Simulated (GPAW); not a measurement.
The N K edge of atom 5 in HfBrN (Pmmn), with 2 Hf at 2.12 Å and 2 Hf at 2.16 Å (4-fold, site symmetry mm2), was computed in 2 ways: full core hole (charged cell) and no core hole. Program and functional: GPAW, LDA, without spin-orbit coupling, Gaussian full width 0.9 eV up to 4 eV, rising linearly to 3.5 eV at 25 eV; cells of 6 and 12 atoms (the run without a hole in the smaller).

Each run is counted from its own lowest empty level or Fermi level and scaled to a mean of 1 over its first 20 eV.

```csv
E (eV),run 1,run 2
-2.0,0.00,0.00
-1.0,0.00,0.00
0.0,0.06,0.13
1.0,1.28,2.07
2.0,1.35,1.04
3.0,0.72,0.80
4.0,0.64,1.32
5.0,1.82,1.69
6.0,1.30,1.27
7.0,1.05,1.28
8.0,1.48,1.58
9.0,1.31,1.07
10.0,1.11,0.88
11.0,0.91,0.79
12.0,0.98,0.89
13.0,1.04,0.89
14.0,0.98,0.79
15.0,0.84,0.69
16.0,0.70,0.60
17.0,0.71,0.63
18.0,0.71,0.68
19.0,0.67,0.65
20.0,0.63,0.60
21.0,0.61,0.57
22.0,0.58,0.55
23.0,0.53,0.53
24.0,0.49,0.50
25.0,0.49,0.51
26.0,0.53,0.55
27.0,0.56,0.60
28.0,0.55,0.61
29.0,0.54,0.59
30.0,0.53,0.59
31.0,0.54,0.60
32.0,0.55,0.62
```

Q: Which run is which?

Run 1: no core hole (area from −2 to 6 eV 6.5, main maxima 1.5 eV (1.64), 5.1 eV (1.85), 8.2 eV (1.49) and 12.8 eV (1.04)). Run 2: full core hole (charged cell) (area from −2 to 6 eV 7.6, main maxima 1.1 eV (2.13), 4.6 eV (2.03), 7.7 eV (1.65) and 12.5 eV (0.92)). With each curve scaled to its own mean, the area from −2 to 6 eV with the hole is 7.6 against 6.5, and the centre of weight from −1 to 20 eV moves by -0.7 eV: the hole pulls the absorber's empty states down.

What the underlying runs cost (GPAW, LDA, HfBrN, cutoff 500 eV), all on 4 MPI ranks of Intel Xeon 6975P-C (Granite Rapids), shared host:

| run | atoms | k-mesh | spectrum's k-mesh | empty bands | core hole | wall time |
| --- | --- | --- | --- | --- | --- | --- |
| SCF | 6 | 7×6×3 | – | – | – | 12 s |
| core-level spectrum | 6 | 7×6×3 | 6×5×3 | 88 | – | 26 s |
| core-level spectrum | 12 | 3×3×3 | 4×4×4 | 173 | FCH | 2.4 min |

[Banner, clock and machine lines of the logs are left out without a mark of their own.]

[Logs are printed without paths, hosts, clocks, repeated set-up lines and the standing remarks that a program may print on its own settings, such as how far it seeks lower states.]

[Hosts, paths, dates, database ids (printed as entryN), source tags and the programs' standing remarks are cut or masked in the printed files.]

[Lists of maxima count a maximum above −3 eV only where it reaches 4 % of the highest in the window and stands out from its surroundings by 2 % of it (1.5 % where it reaches 55 %); shoulders and weaker maxima are passed over, and of the rest the first, up to two pre-edge ones and the few strongest are named.]
